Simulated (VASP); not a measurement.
# Spin-orbit splitting of the valence-band top and the change of the gap in NaI

## Problem

Sodium iodide in the rock-salt structure is the host crystal of a common scintillator. Its band gap helps to set how much energy an electron-hole pair costs, and hence the light yield. The upper valence band is built mainly from iodine 5p orbitals, and iodine is heavy enough for spin-orbit coupling to move the band edge noticeably. A calculation without this coupling therefore needs a correction.

The valence top and the conduction minimum both lie at Γ; the conduction minimum is s-like. The table gives levels computed in the local-density approximation (LDA). The starting structure of one or more of the runs came from the Crystallography Open Database.

| quantity | symbol | value | unit | origin |
| --- | --- | --- | --- | --- |
| threefold level at Γ without spin-orbit coupling, from the valence top of that calculation | $\varepsilon_t$ | 0 | eV | computed [1] |
| twofold level with spin-orbit coupling, same zero | $E_{1/2}$ | −0.7386 | eV | computed [2] |
| gap without spin-orbit coupling | $E_g^0$ | 3.345 | eV | computed [1] |
| k meshes without and with spin-orbit coupling | $\mathbf{k}$ | 6×6×6; 6×6×6 | – | settings of the runs |

[1] Computed: VASP 6.6.1, plane waves and PAW, Kohn-Sham DFT, LDA.

[2] Computed: VASP 6.6.1, plane waves and PAW, Kohn-Sham DFT, LDA, spin-orbit coupling.

1. Into which levels of the cubic double group does the threefold valence top split?
2. Given the twofold level, find the coupling constant, the fourfold level and the splitting.
3. By how much does the gap change, and what share of the gap is this?
4. The prediction is compared with the calculation that includes spin-orbit coupling. Does the difference come from the common energy zero or from levels outside the triplet?

## Six states, two levels

The three orbital states at the valence top transform like $x$, $y$, $z$, so they behave as an effective $l=1$. With spin there are six states, which combine to $j=3/2$ (four states) and $j=1/2$ (two states). A cubic field splits neither. Since p states centred on iodine are odd under inversion, the levels are $\Gamma_8^-$ and $\Gamma_6^-$.

The orbital part of the spin-orbit operator is an axial vector. Within the triplet, cubic symmetry allows only one such operator, proportional to $\mathbf l$. If coupling to all other levels is neglected, which is the first-order approximation, then

$$H_{so}=\lambda\,\mathbf l\cdot\mathbf s,\qquad \mathbf l\cdot\mathbf s=\tfrac12\left[j(j+1)-l(l+1)-s(s+1)\right],$$

with angular momenta in units of $\hbar$. The product is $+1/2$ for $j=3/2$ and $-1$ for $j=1/2$, so

$$E_{3/2}=\varepsilon_t+\frac{\lambda}{2},\qquad E_{1/2}=\varepsilon_t-\lambda,\qquad \Delta=\frac{3\lambda}{2}.$$

Four states rise by $\lambda/2$ and two fall by $\lambda$, which leaves the weighted centre in place.

## From the twofold level to the fourfold one

The twofold level fixes the coupling constant:

$$\lambda=\varepsilon_t-E_{1/2}=0-(-0.7386\ \text{eV})=0.7386\ \text{eV}.$$

The fourfold level and the splitting follow:

$$E_{3/2}=0+\frac{0.7386\ \text{eV}}{2}=0.3693\ \text{eV},$$

$$\Delta=\frac{3\times0.7386\ \text{eV}}{2}=1.108\ \text{eV}.$$

## The gap

The fourfold level is the new valence top. The s-like conduction edge has no orbital moment and stays in place in first order, so the gap shrinks by the rise of the valence top:

$$-\delta E_g=\frac{\lambda}{2}=\frac{0.7386\ \text{eV}}{2}=0.3693\ \text{eV},$$

$$E_g^{SO}=3.345\ \text{eV}-0.3693\ \text{eV}=2.976\ \text{eV}.$$

As a share of the gap without spin-orbit coupling, this is

$$\frac{-\delta E_g}{E_g^0}=\frac{0.3693}{3.345}=11\,\%.$$

LDA gaps of ionic halides are much too small. The lowering in electronvolts can be carried over to a better gap as a first correction; the percentage cannot, and would be smaller there.

| quantity | by hand | reference | unit | hand value less reference |
| --- | --- | --- | --- | --- |
| fourfold level, against the calculation with spin-orbit coupling | 0.3693 | 0.3363 (a) | eV | +0.033 |
| splitting | 1.108 | 1.075 (a) | eV | +0.033 (+3.1 %) |
| gap | 2.976 | 3.002 (a) | eV | −0.026 (−0.9 %) |

(a) Full calculation, as in [2].

## What the difference shows

The reference is the LDA calculation with spin-orbit coupling, the same one from which $E_{1/2}$ was taken. The comparison therefore tests the ratio of the two shifts, not the strength of the coupling. The fourfold level and the splitting carry the same miss, 0.033 eV too high, and are one test.

This miss measures a displacement of the weighted centre. If the centre moves by $c$, the levels are $c+\lambda/2$ and $c-\lambda$. The rule used above then predicts $-E_{1/2}/2=\lambda/2-c/2$ for the fourfold level, which differs from the true position by $-3c/2$. A miss of +0.033 eV means $c=-0.022$ eV.

**The common zero.** The two runs are aligned on an isolated s-like valence level, here iodine 5s. An error in this alignment would shift every level equally, including the conduction edge. The hand value of the gap assumes a fixed conduction edge. If that edge stayed in place, the gap would miss by as much as the fourfold level, with the opposite sign. The misses are −0.026 eV and +0.033 eV, so the conduction edge has moved down by less than 0.01 eV. A common offset of that size accounts for about 0.01 eV of the miss, so the zero is not the main cause.

**Levels outside the triplet.** Higher p-like conduction levels have the same parity and push the valence states down in second order. With a coupling $\lambda'$ and a distance $D$, the twofold level falls by $\lambda'^2/D$ and the fourfold one by a quarter of that, because its $\mathbf l\cdot\mathbf s$ is half as large. The first shift raises the prediction by half its amount and the second lowers the true level, so the miss is $\tfrac34\lambda'^2/D$. Taking $\lambda'$ as large as $\lambda$, roughly 0.7 eV, and guessing $D$ at roughly 10 eV gives about 0.04 eV. The sign is right and the size is sufficient, even if $\lambda'$ is somewhat smaller than assumed. This cause is argued, not shown, since $\lambda'$ and $D$ are rough assumptions.

For NaI the first-order rule is therefore good to a few hundredths of an electronvolt at Γ. It becomes poor when $\lambda$ is no longer small beside the distance to levels of the same symmetry. Away from Γ the threefold degeneracy is already lifted without spin-orbit coupling, and the simple ratio no longer holds.

## A neighbouring quantity

The same law gives the spacing between the two optical transitions at Γ that start from the fourfold and the twofold level and end at the s-like conduction edge. That spacing is $\Delta$, and the position of the conduction edge cancels from it. A comparison with the exciton doublet in ultraviolet absorption would test the strength of the coupling itself, largely free of the LDA gap error, provided that the electron-hole interaction, which also alters the spacing, is allowed for.

Measured cost of this study's runs, whether or not they are used above (VASP, NaI, 2 atoms, k-mesh 6×6×6, cutoff 350 eV), all on 4 MPI ranks of Intel Xeon Platinum 8259CL at 2.50GHz (Skylake/Cascade Lake), shared host:

| run | level | wall time |
| --- | --- | --- |
| relaxation of atoms | LDA | 4 s |
| SCF and bands | LDA | 19 s |
| SCF and bands | LDA, spin-orbit | 53 s |
